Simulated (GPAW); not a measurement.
# Nb2N (P-3m1): the N K absorption edge, part 2 of 3

Aim: the dependence of the N K near-edge features of Nb2N (P-3m1) on volume.

GPAW 26.7.0; X-ray absorption from dipole matrix elements to empty bands, plane-wave PAW LDA.

So far. Step 2 (The field without a hole): The mesh shows no gap, so the system is treated as a metal and the core electron is put at the Fermi level (neutral cell).

### 4. Spectrum with XCH, N atom 3

The holes are 5.5 Å apart. In GPAW the data set carries the hole's charge, so charge=0 means a charged cell and charge=-1 a neutral one. The excited electron is kept in the cell, where it fills the lowest empty states and screens the hole. After the field has converged, empty bands are computed with the density fixed and the dipole matrix elements are summed.

The absorber has 6 Nb at 2.18 Å (octahedral, site symmetry -3m).

xas.py

```python
import numpy as np
from ase import Atoms
from ase.parallel import parprint, paropen
from gpaw import GPAW, PW, FermiDirac, Mixer, MixerDif, setup_paths
from gpaw.test import gen
setup_paths.insert(0, '.')
gen('N', name='fch1s', xcname='LDA', corehole=(1, 0, 1), write_xml=True)
from gpaw.mpi import world
world.barrier()

atoms = Atoms('Nb6N3',
    cell=[[-0, -5.46881197, 0],
     [4.73613009, -2.73440598, 0],
     [-1.57871003, 2.73440598, 4.856693]],
    scaled_positions=[[0.91586, 0.24919333, 0.74758],
     [0.24919333, 0.58252667, 0.74758],
     [0.58252667, 0.91586, 0.74758],
     [0.75080667, 0.41747333, 0.25242],
     [0.08414, 0.75080667, 0.25242],
     [0.41747333, 0.08414, 0.25242],
     [0.16666667, 0.16666667, 0.5],
     [0.5, 0.5, 0.5],
     [0.83333333, 0.83333333, 0.5]],
    pbc=True)
atoms.calc = calc = GPAW(legacy_gpaw=True, mode=PW(500), xc='LDA', setups={6: 'fch1s'},
    kpts={'size': (4, 4, 4), 'gamma': True}, occupations=FermiDirac(0.1),
    charge=-1, mixer=Mixer(0.1, 5, 50), maxiter=150,
    convergence={'density': 0.0001}, txt='scf.txt')
energy = atoms.get_potential_energy() + calc.get_reference_energy()
ef = calc.get_fermi_level()
out = dict(energy=energy, fermi=ef, forces=atoms.get_forces().tolist())
parprint(f'all-electron energy {energy:.4f} eV, Fermi level {ef:.4f} eV')
ev = np.array([[calc.get_eigenvalues(k, s) for k in range(len(calc.get_ibz_k_points()))] for s in range(calc.get_number_of_spins())])
out['homo'], out['lumo'], out['counts'] = ev[ev < ef].max(), ev[ev > ef].min(), sorted(set((ev < ef).sum((0, 2)).tolist()))
out['filled'] = (ev[:, 0] < ef).sum(1).tolist()

from ase.units import Ha
from gpaw.xas import dipole_matrix_elements
nb = int(calc.get_number_of_electrons() / 2) + 108
top, nb = nb, nb + 8 + nb // 12
nscf = calc.fixed_density(kpts={'size': (5, 5, 5), 'gamma': True}, nbands=nb,
    convergence={'bands': top, 'eigenstates': 1e-5}, maxiter=60, txt='nscf.txt')
cell = atoms.cell.array
ops = [cell.T @ U.T @ np.linalg.inv(cell.T) for U in nscf.wfs.kd.symmetry.op_scc]
E = np.arange(-6, 34, 0.1)
fwhm = np.interp(E, [4, 25], [0.9, 3.5])
Y, X, zero, highest = 0, 0, 1e9, 1e9
for spin in range(nscf.get_number_of_spins()):
    wfs = nscf.wfs
    A = dipole_matrix_elements(wfs.setups[6])
    eps = np.zeros((wfs.kd.nibzkpts, nb))
    d = np.zeros((3, A.shape[1], wfs.kd.nibzkpts, nb), complex)
    for kpt in wfs.kpt_u:
        if kpt.s == spin and 6 in kpt.P_ani:
            eps[kpt.k] = kpt.eps_n * Ha
            d[:, :, kpt.k] = (kpt.weight * wfs.nspins / 2) ** 0.5 * np.inner(A, kpt.P_ani[6])
    world.sum(eps)
    world.sum(d)
    T = np.einsum('amkn,bmkn->abkn', d, d.conj()).real
    T = sum(np.einsum('ai,ijkn,bj->abkn', R, T, R) for R in ops) / len(ops)
    empty = eps > ef
    zero, highest = min(zero, eps[empty].min()), min(highest, eps[:, top - 1].min())
    lines = [(eps, T, empty)] if spin == 0 else lines + [(eps, T, empty)]
for eps, T, empty in lines:
    f = np.einsum('aakn->akn', T).reshape(3, -1)
    x = eps.ravel() - zero
    w = np.interp(x, E, fwhm) / 2.35482
    g = np.exp(-0.5 * ((E[:, None] - x) / w) ** 2) / (w * (2 * np.pi) ** 0.5)
    Y = Y + (f * empty.ravel()) @ g.T
    X = X + (f * ~empty.ravel()) @ g.T
out.update(E=E.round(2).tolist(), xas=Y.tolist(), xes=X.tolist(), zero=zero, valid=highest - zero, nk=len(eps), nb=nb)
for i in range(0, len(E), 10):
    parprint(f'{E[i]:7.2f}', *(f'{v:10.3e}' for v in Y[:, i]))
import json
with paropen('out.json', 'w') as f:
    json.dump(out, f)
```

On the command line:

```sh
> OMP_NUM_THREADS=1 mpirun -n 2 gpaw python xas.py
```

Numbers of over 12 decimals in the logs are rounded to 6 here.

The log of the run:

```text
Input parameters:
  charge: -1
  convergence: {density: 0.0001}
  kpts: {gamma: True,
         size: (4, 4, 4)}
  maxiter: 150
  mixer: {backend: pulay,
          beta: 0.1,
          method: separate,
          nmaxold: 5,
          weight: 50}
  mode: {ecut: 500.0,
         name: pw}
  occupations: {fixmagmom: False,
                name: fermi-dirac,
                width: 0.1}
  setups: {6: fch1s}

Initialize ...

[... PAW data sets ...]

Reference energy: -626769.063434  # eV

Spin-paired calculation

[... convergence settings ...]
Symmetries present (total): 1
  [... symmetry matrices ...]

64 k-points: 4 x 4 x 4 Monkhorst-Pack grid + [1/8,1/8,1/8]
36 k-points in the irreducible part of the Brillouin zone
       k-points in crystal coordinates                weights
   0:     0.00000000    0.00000000    0.00000000          1/64
   1:     0.00000000    0.00000000    0.25000000          2/64
   2:     0.00000000    0.00000000    0.50000000          1/64
   3:     0.00000000    0.25000000   -0.25000000          2/64
   4:     0.00000000    0.25000000    0.00000000          2/64
   5:     0.00000000    0.25000000    0.25000000          2/64
   6:     0.00000000    0.25000000    0.50000000          2/64
   7:     0.00000000    0.50000000    0.00000000          1/64
   8:     0.00000000    0.50000000    0.25000000          2/64
   9:     0.00000000    0.50000000    0.50000000          1/64
          ...
  35:     0.50000000    0.50000000    0.50000000          1/64

Wave functions: Plane wave expansion
  Cutoff energy: 500.000 eV
  Number of coefficients (min, max): 3156, 3210
  Pulay-stress correction: 0.000000 eV/Ang^3 (de/decut=0.000000)
  Using FFTW library
  Wavefunction extrapolation:
    Improved wavefunction reuse through dual PAW basis

Occupation numbers: Fermi-Dirac:
  width: 0.1000  # eV

Eigensolver
   Davidson(niter=2)

Densities:
  Coarse grid: 30*30*30 grid
  Fine grid: 60*60*60 grid
  Total Charge: 0.000000

Density mixing:
  Method: separate
  Backend: pulay
  Linear mixing parameter: 0.1
  old densities: 5
  Width of damping distribution: 1.1
  Damping of long wavelength oscillations: 50

[... Hamiltonian set-up ...]
Number of atoms: 9
Number of atomic orbitals: 90
Number of bands in calculation: 61
Number of valence electrons: 94
Bands to converge: occupied

... initialized

Initializing position-dependent things.

Density initialized from atomic densities
Creating initial wave functions:
  61 bands from LCAO basis set

              Nb
           N
        Nb      Nb
             N
          Nb      Nb
               N
            Nb

Atomic positions and initial magnetic moments

Positions:
   0 Nb    -0.000000   -3.645875    3.630767    ( 0.0000,  0.0000,  0.0000)
   1 Nb     1.578710   -0.911469    3.630767    ( 0.0000,  0.0000,  0.0000)
   2 Nb     3.157420   -3.645875    3.630767    ( 0.0000,  0.0000,  0.0000)
   3 Nb     1.578710   -4.557343    1.225926    ( 0.0000,  0.0000,  0.0000)
   4 Nb     3.157420   -1.822937    1.225926    ( 0.0000,  0.0000,  0.0000)
   5 Nb    -0.000000   -1.822937    1.225926    ( 0.0000,  0.0000,  0.0000)
   6 N      0.000000   -0.000000    2.428346    ( 0.0000,  0.0000,  0.0000)
   7 N      1.578710   -2.734406    2.428346    ( 0.0000,  0.0000,  0.0000)
   8 N      3.157420   -5.468812    2.428346    ( 0.0000,  0.0000,  0.0000)

Unit cell:
           periodic     x           y           z      points  spacing
  1. axis:    yes    0.000000   -5.468812    0.000000    30     0.1501
  2. axis:    yes    4.736130   -2.734406    0.000000    30     0.1501
  3. axis:    yes   -1.578710    2.734406    4.856693    30     0.1619

  Lengths:   5.468812   5.468812   5.792820
  Angles:  118.166384 118.166384  60.000000

Effective grid spacing dv^(1/3) = 0.1670

iter:   1  -135.468780
iter:   2  -126.435793   -0.54  -0.99
iter:   3  -117.978624   -0.07  -1.08
iter:   4  -118.160213   -1.39  -1.34
iter:   5  -117.269825   -1.34  -1.38
iter:   6  -117.688812   -0.81  -1.64
iter:   7  -117.208914   -1.13  -1.93
iter:   8  -117.226733   -1.48  -2.03
iter:   9  -117.052690   -2.17  -2.15
iter:  10  -117.044206   -2.56  -2.80
iter:  11  -117.043210c  -4.13  -2.91
iter:  12  -117.042648c  -4.11  -3.08
iter:  13  -117.043411c  -3.70  -3.33
iter:  14  -117.042580c  -3.92  -3.16
iter:  15  -117.042452c  -5.72  -3.63
iter:  16  -117.042454c  -5.55  -3.80
iter:  17  -117.042481c  -5.54  -3.86
iter:  18  -117.042468c  -7.10  -4.26c
iter:  19  -117.042461c  -6.51  -4.42c
iter:  20  -117.042465c  -7.16  -4.69c
iter:  21  -117.042463c  -8.11c -4.98c

Converged after 21 iterations.

Dipole moment: (-0.001664, 0.002881, 0.000000) |e|*Ang

Energy contributions relative to reference atoms: (reference = -626769.063434)

Kinetic:         +3.623174
Potential:      -41.235477
External:        +0.000000
XC:             -78.269234
Entropy (-ST):   -0.173535
Local:           -1.074158
SIC:             +0.000000
--------------------------
Free energy:   -117.129231
Extrapolated:  -117.042463

Showing only first 2 kpts
 Kpt  Band  Eigenvalues  Occupancy
  0    45     11.56671    1.97744
  0    46     11.98550    1.14175
  0    47     11.98550    1.14174
  0    48     12.01442    0.99809

  1    45     11.10460    1.99978
  1    46     12.15499    0.39262
  1    47     12.15500    0.39259
[...]
Fermi level: 12.01404

No gap
No difference between direct/indirect transitions

Forces in eV/Ang:
  0 Nb    0.03862    0.61326   -0.26873
  1 Nb    0.51174   -0.33996   -0.26871
  2 Nb   -0.55031   -0.27317   -0.26874
  3 Nb    0.55031    0.27317    0.26874
  4 Nb   -0.51175    0.33996    0.26871
  5 Nb   -0.03862   -0.61326    0.26873
  6 N    -0.00000    0.00000    0.00000
  7 N     0.00000    0.00000    0.06014
  8 N    -0.00000   -0.00000   -0.06014
Scalar-relativistic atomic LDA calculation for N (Nitrogen, Z=7)
Core hole in 1s state (1s occupation: 1.0)
300 radial gridpoints.
|------------------------------------------------|
|------------------------------------------------|
[... the atom generator's iteration count ...]

Energy contributions:
-------------------------
Kinetic:      +38.530757
XC:            -4.452581
Potential:    -72.816894
-------------------------
Total:        -38.738717

state      eigenvalue         ekin         rmax
-----------------------------------------------
1s^1.0 :   -16.643762    23.347388        0.145
2s^2.0 :    -1.332146     3.154276        0.915
2p^3.0 :    -0.925852     2.958273        0.782
-----------------------------------------------
(units: Bohr and Hartree)

Generating PAW setup
Kinetic energy of the core from tauc = 23.362075
Cutoffs:
rc(s)=1.140
rc(p)=1.000
rc(d)=1.090
rc(vbar)=1.120
rc(comp)=1.090
rc(nct)=1.140

Kinetic energy of the core states: 23.347388
Charge: 1.0
Core electrons: 1.0
Valence electrons: 5.0
Pseudo-core charge: 0.003881
Shape function alpha=8.417
Pseudo-electron charge 4.904142
state    eigenvalue         norm
--------------------------------
2s(2) :    -1.332146     1.098259
*s    :    -0.332146
2p(3) :    -0.925852     0.901248
*p    :     0.074148
*d    :     0.000000
--------------------------------

Diagonalizing with gridspacing h=0.050

state   all-electron     PAW
-------------------------------
2s:      -1.332146    -1.333594
2p:      -0.925852    -0.929974
*d:                   -0.063788
*f:                   -0.013854
-------------------------------
all-electron energy -626886.1059 eV, Fermi level 12.0140 eV
[...]
31.00  8.079e-05  8.079e-05  9.640e-05
  32.00  7.744e-05  7.744e-05  1.103e-04
  33.00  8.196e-05  8.196e-05  1.160e-04
```

The job ended after 7.7 min (2 MPI ranks of Arm Neoverse V2, shared host; peak memory 0.76 GiB).

The N K spectrum, N atom 3, excited-electron core hole (neutral cell) (energy from the lowest empty level; intensity scaled to a mean of 1 over the first 20 eV; polarised curves are means over the symmetry-equivalent atoms):

```csv
E (eV),isotropic,ε ⊥ c,ε ∥ c
-2.0,0.00,0.00,0.00
-1.0,0.01,0.01,0.01
0.0,1.02,1.11,0.82
1.0,2.62,2.58,2.71
2.0,2.02,1.86,2.35
3.0,1.48,1.36,1.73
4.0,1.75,1.83,1.58
5.0,1.40,1.71,0.79
6.0,0.65,0.73,0.47
7.0,0.65,0.56,0.83
8.0,0.71,0.57,0.98
9.0,0.75,0.68,0.89
10.0,0.93,0.88,1.03
11.0,0.89,0.97,0.73
12.0,0.77,0.94,0.41
13.0,0.81,0.97,0.47
14.0,0.75,0.79,0.68
15.0,0.67,0.61,0.79
16.0,0.65,0.58,0.78
17.0,0.56,0.50,0.68
18.0,0.45,0.39,0.56
19.0,0.44,0.37,0.57
20.0,0.52,0.42,0.72
21.0,0.61,0.50,0.83
22.0,0.68,0.60,0.84
23.0,0.71,0.67,0.80
24.0,0.72,0.72,0.71
25.0,0.73,0.78,0.62
26.0,0.76,0.88,0.53
27.0,0.79,0.96,0.46
28.0,0.79,0.96,0.46
29.0,0.75,0.87,0.51
30.0,0.70,0.74,0.63
31.0,0.68,0.64,0.76
32.0,0.70,0.61,0.87
```

Main maxima below 24 eV (height): 1.2 eV (2.66), 3.8 eV (1.79) and 10.4 eV (0.96). A K edge sees empty p states; the first features are N p mixed into the empty d states of the Nb neighbours, and the broad ones above probably into the cations' higher empty bands.

The total-energy difference is 402.73 eV. One term is added: -7.76 eV, since the hole is spin-paired here and a spin-polarised one costs that much less in the free atom (computed apart). The photon energy is then 394.97 eV. The functional leaves an error in such absolute values: in the free atom LDA prices this hole 3.5 eV below PBE (computed apart), and PBE is itself good to a few eV.

### 5. Supercell without a hole, the energy reference

The cell changes for the next run, so it gets a reference energy of its own.

The cell differs from the one that the last finished run ended in (a 5.469 → 5.357 Å, b 5.469 → 5.357 Å, c 5.793 → 5.675 Å).

scf.py

```python
import numpy as np
from ase import Atoms
from ase.parallel import parprint, paropen
from gpaw import GPAW, PW, FermiDirac, Mixer, MixerDif, setup_paths
from gpaw.test import gen
setup_paths.insert(0, '.')
gen('N', name='nch1s', xcname='LDA', corehole=(1, 0, 0), write_xml=True)
from gpaw.mpi import world
world.barrier()

atoms = Atoms('Nb6N3',
    cell=[[-0, -5.35717223, 0],
     [4.63944725, -2.67858612, 0],
     [-1.54648242, 2.67858612, 4.757549]],
    scaled_positions=[[0.91586, 0.24919333, 0.74758],
     [0.24919333, 0.58252667, 0.74758],
     [0.58252667, 0.91586, 0.74758],
     [0.75080667, 0.41747333, 0.25242],
     [0.08414, 0.75080667, 0.25242],
     [0.41747333, 0.08414, 0.25242],
     [0.16666667, 0.16666667, 0.5],
     [0.5, 0.5, 0.5],
     [0.83333333, 0.83333333, 0.5]],
    pbc=True)
atoms.calc = calc = GPAW(legacy_gpaw=True, mode=PW(500), xc='LDA', setups={6: 'nch1s'},
    kpts={'size': (4, 4, 4), 'gamma': True}, occupations=FermiDirac(0.1),
    charge=0, mixer=Mixer(0.1, 5, 50), maxiter=150,
    convergence={'density': 0.0001}, txt='scf.txt')
energy = atoms.get_potential_energy() + calc.get_reference_energy()
ef = calc.get_fermi_level()
out = dict(energy=energy, fermi=ef, forces=atoms.get_forces().tolist())
parprint(f'all-electron energy {energy:.4f} eV, Fermi level {ef:.4f} eV')
ev = np.array([[calc.get_eigenvalues(k, s) for k in range(len(calc.get_ibz_k_points()))] for s in range(calc.get_number_of_spins())])
out['homo'], out['lumo'], out['counts'] = ev[ev < ef].max(), ev[ev > ef].min(), sorted(set((ev < ef).sum((0, 2)).tolist()))
out['filled'] = (ev[:, 0] < ef).sum(1).tolist()
import json
with paropen('out.json', 'w') as f:
    json.dump(out, f)
```

On the command line:

```sh
> OMP_NUM_THREADS=1 mpirun -n 2 gpaw python scf.py
```

The log of the run:

```text
Input parameters:
  convergence: {density: 0.0001}
  kpts: {gamma: True,
         size: (4, 4, 4)}
  maxiter: 150
  mixer: {backend: pulay,
          beta: 0.1,
          method: separate,
          nmaxold: 5,
          weight: 50}
  mode: {ecut: 500.0,
         name: pw}
  occupations: {fixmagmom: False,
                name: fermi-dirac,
                width: 0.1}
  setups: {6: nch1s}

Initialize ...

[...]
2s(2) :    -0.676924     1.071713
*s    :     0.323076
2p(3) :    -0.265967     0.952074
*p    :     0.734033
*d    :     0.000000
--------------------------------

Diagonalizing with gridspacing h=0.050

state   all-electron     PAW
-------------------------------
2s:      -0.676924    -0.677975
2p:      -0.265967    -0.268121
*d:                    0.048644
*f:                    0.076426
-------------------------------
all-electron energy -627289.2634 eV, Fermi level 12.8279 eV
[key lines of the parts left out:]
Converged after 19 iterations.
Dipole moment: (-0.000000, 0.000000, 0.000000) |e|*Ang
Free energy:   -103.517590
Fermi level: 12.82789
```

Wall time 93 s (2 MPI ranks); peak memory 0.32 GiB.

Reference energy: -627289.263 eV with the cores included.

### 6. Spectrum with XCH, N atom 3

Shorter bonds are expected to push antibonding states and scattering resonances up, and longer ones down; the cell is scaled to test that.

Changed against the first core-hole run: volume scale from 1 to 0.94.

xas.py, as its differences from that of step 4:

```diff
@@ -11,5 +11,5 @@
 atoms = Atoms('Nb6N3',
-    cell=[[-0, -5.46881197, 0],
-     [4.73613009, -2.73440598, 0],
-     [-1.57871003, 2.73440598, 4.856693]],
+    cell=[[-0, -5.35717223, 0],
+     [4.63944725, -2.67858612, 0],
+     [-1.54648242, 2.67858612, 4.757549]],
     scaled_positions=[[0.91586, 0.24919333, 0.74758],
@@ -38,3 +38,3 @@
 from gpaw.xas import dipole_matrix_elements
-nb = int(calc.get_number_of_electrons() / 2) + 108
+nb = int(calc.get_number_of_electrons() / 2) + 103
 top, nb = nb, nb + 8 + nb // 12
```

On the command line:

```sh
> OMP_NUM_THREADS=1 mpirun -n 2 gpaw python xas.py
```

The log of the run:

```text
Input parameters:
  charge: -1
  convergence: {density: 0.0001}
  kpts: {gamma: True,
         size: (4, 4, 4)}
  maxiter: 150
  mixer: {backend: pulay,
          beta: 0.1,
          method: separate,
          nmaxold: 5,
          weight: 50}
  mode: {ecut: 500.0,
         name: pw}
  occupations: {fixmagmom: False,
                name: fermi-dirac,
                width: 0.1}
  setups: {6: fch1s}

Initialize ...

[...]
*p    :     0.074148
*d    :     0.000000
--------------------------------

Diagonalizing with gridspacing h=0.050

state   all-electron     PAW
-------------------------------
2s:      -1.332146    -1.333594
2p:      -0.925852    -0.929974
*d:                   -0.063788
*f:                   -0.013854
-------------------------------
all-electron energy -626886.4708 eV, Fermi level 12.9503 eV
[...]
32.00  8.354e-05  8.354e-05  8.933e-05
  33.00  7.777e-05  7.777e-05  1.045e-04
[key lines of the parts left out:]
Converged after 21 iterations.
Dipole moment: (-0.009981, 0.017287, 0.000000) |e|*Ang
Free energy:   -117.489269
Fermi level: 12.95033
```

Run time: 6.9 min. Hardware: 2 MPI ranks; peak memory 0.72 GiB; 14 min of CPU time.

```csv
E (eV),first run,this run
-2.0,0.00,0.00
-1.0,0.01,0.01
0.0,1.02,0.96
1.0,2.62,2.47
2.0,2.02,2.10
3.0,1.48,1.39
4.0,1.75,1.73
5.0,1.40,1.49
6.0,0.65,0.91
7.0,0.65,0.58
8.0,0.71,0.64
9.0,0.75,0.71
10.0,0.93,0.78
11.0,0.89,0.89
12.0,0.77,0.79
13.0,0.81,0.74
14.0,0.75,0.79
15.0,0.67,0.74
16.0,0.65,0.68
17.0,0.56,0.64
18.0,0.45,0.54
19.0,0.44,0.44
20.0,0.52,0.45
21.0,0.61,0.54
22.0,0.68,0.62
23.0,0.71,0.68
24.0,0.72,0.71
25.0,0.73,0.71
26.0,0.76,0.71
27.0,0.79,0.74
28.0,0.79,0.77
29.0,0.75,0.77
30.0,0.70,0.75
31.0,0.68,0.70
32.0,0.70,0.67
```

Against the first run the r.m.s. difference is 9 %. The highest intensity below 16 eV goes from 1.2 eV (2.66) to 1.3 eV (2.54).

The photon energy of the zero moves by +0.06 eV.

### 7. Supercell without a hole, the energy reference

The cell changes for the next run, so it gets a reference energy of its own.

The cell differs from the one that the last finished run ended in (a 5.357 → 5.414 Å, b 5.357 → 5.414 Å, c 5.675 → 5.734 Å).

scf.py, as its differences from that of step 5:

```diff
@@ -11,5 +11,5 @@
 atoms = Atoms('Nb6N3',
-    cell=[[-0, -5.35717223, 0],
-     [4.63944725, -2.67858612, 0],
-     [-1.54648242, 2.67858612, 4.757549]],
+    cell=[[-0, -5.41356766, 0],
+     [4.68828712, -2.70678383, 0],
+     [-1.56276237, 2.70678383, 4.80763214]],
     scaled_positions=[[0.91586, 0.24919333, 0.74758],
```

On the command line:

```sh
> OMP_NUM_THREADS=1 mpirun -n 2 gpaw python scf.py
```

The log of the run:

```text
Input parameters:
  convergence: {density: 0.0001}
  kpts: {gamma: True,
         size: (4, 4, 4)}
  maxiter: 150
  mixer: {backend: pulay,
          beta: 0.1,
          method: separate,
          nmaxold: 5,
          weight: 50}
  mode: {ecut: 500.0,
         name: pw}
  occupations: {fixmagmom: False,
                name: fermi-dirac,
                width: 0.1}
  setups: {6: nch1s}

Initialize ...

[...]
2s(2) :    -0.676924     1.071713
*s    :     0.323076
2p(3) :    -0.265967     0.952074
*p    :     0.734033
*d    :     0.000000
--------------------------------

Diagonalizing with gridspacing h=0.050

state   all-electron     PAW
-------------------------------
2s:      -0.676924    -0.677975
2p:      -0.265967    -0.268121
*d:                    0.048644
*f:                    0.076426
-------------------------------
all-electron energy -627289.1471 eV, Fermi level 12.3512 eV
[key lines of the parts left out:]
Converged after 21 iterations.
Dipole moment: (-0.000000, 0.000000, -0.000000) |e|*Ang
Free energy:   -103.403595
Fermi level: 12.35117
```

Elapsed: 1.7 min, on 2 MPI ranks; peak memory 0.33 GiB.

Reference energy: -627289.147 eV with the cores included.

(Part 2 of 3 ends here.)

[Banner, clock and machine lines of the logs are left out without a mark of their own.]

[Logs are printed without paths, hosts, clocks, repeated set-up lines and the standing remarks that a program may print on its own settings, such as how far it seeks lower states.]

[Hosts, paths, dates, database ids (printed as entryN), source tags and the programs' standing remarks are cut or masked in the printed files.]

[Lists of maxima count a maximum above −3 eV only where it reaches 4 % of the highest in the window and stands out from its surroundings by 2 % of it (1.5 % where it reaches 55 %); shoulders and weaker maxima are passed over, and of the rest the first, up to two pre-edge ones and the few strongest are named.]
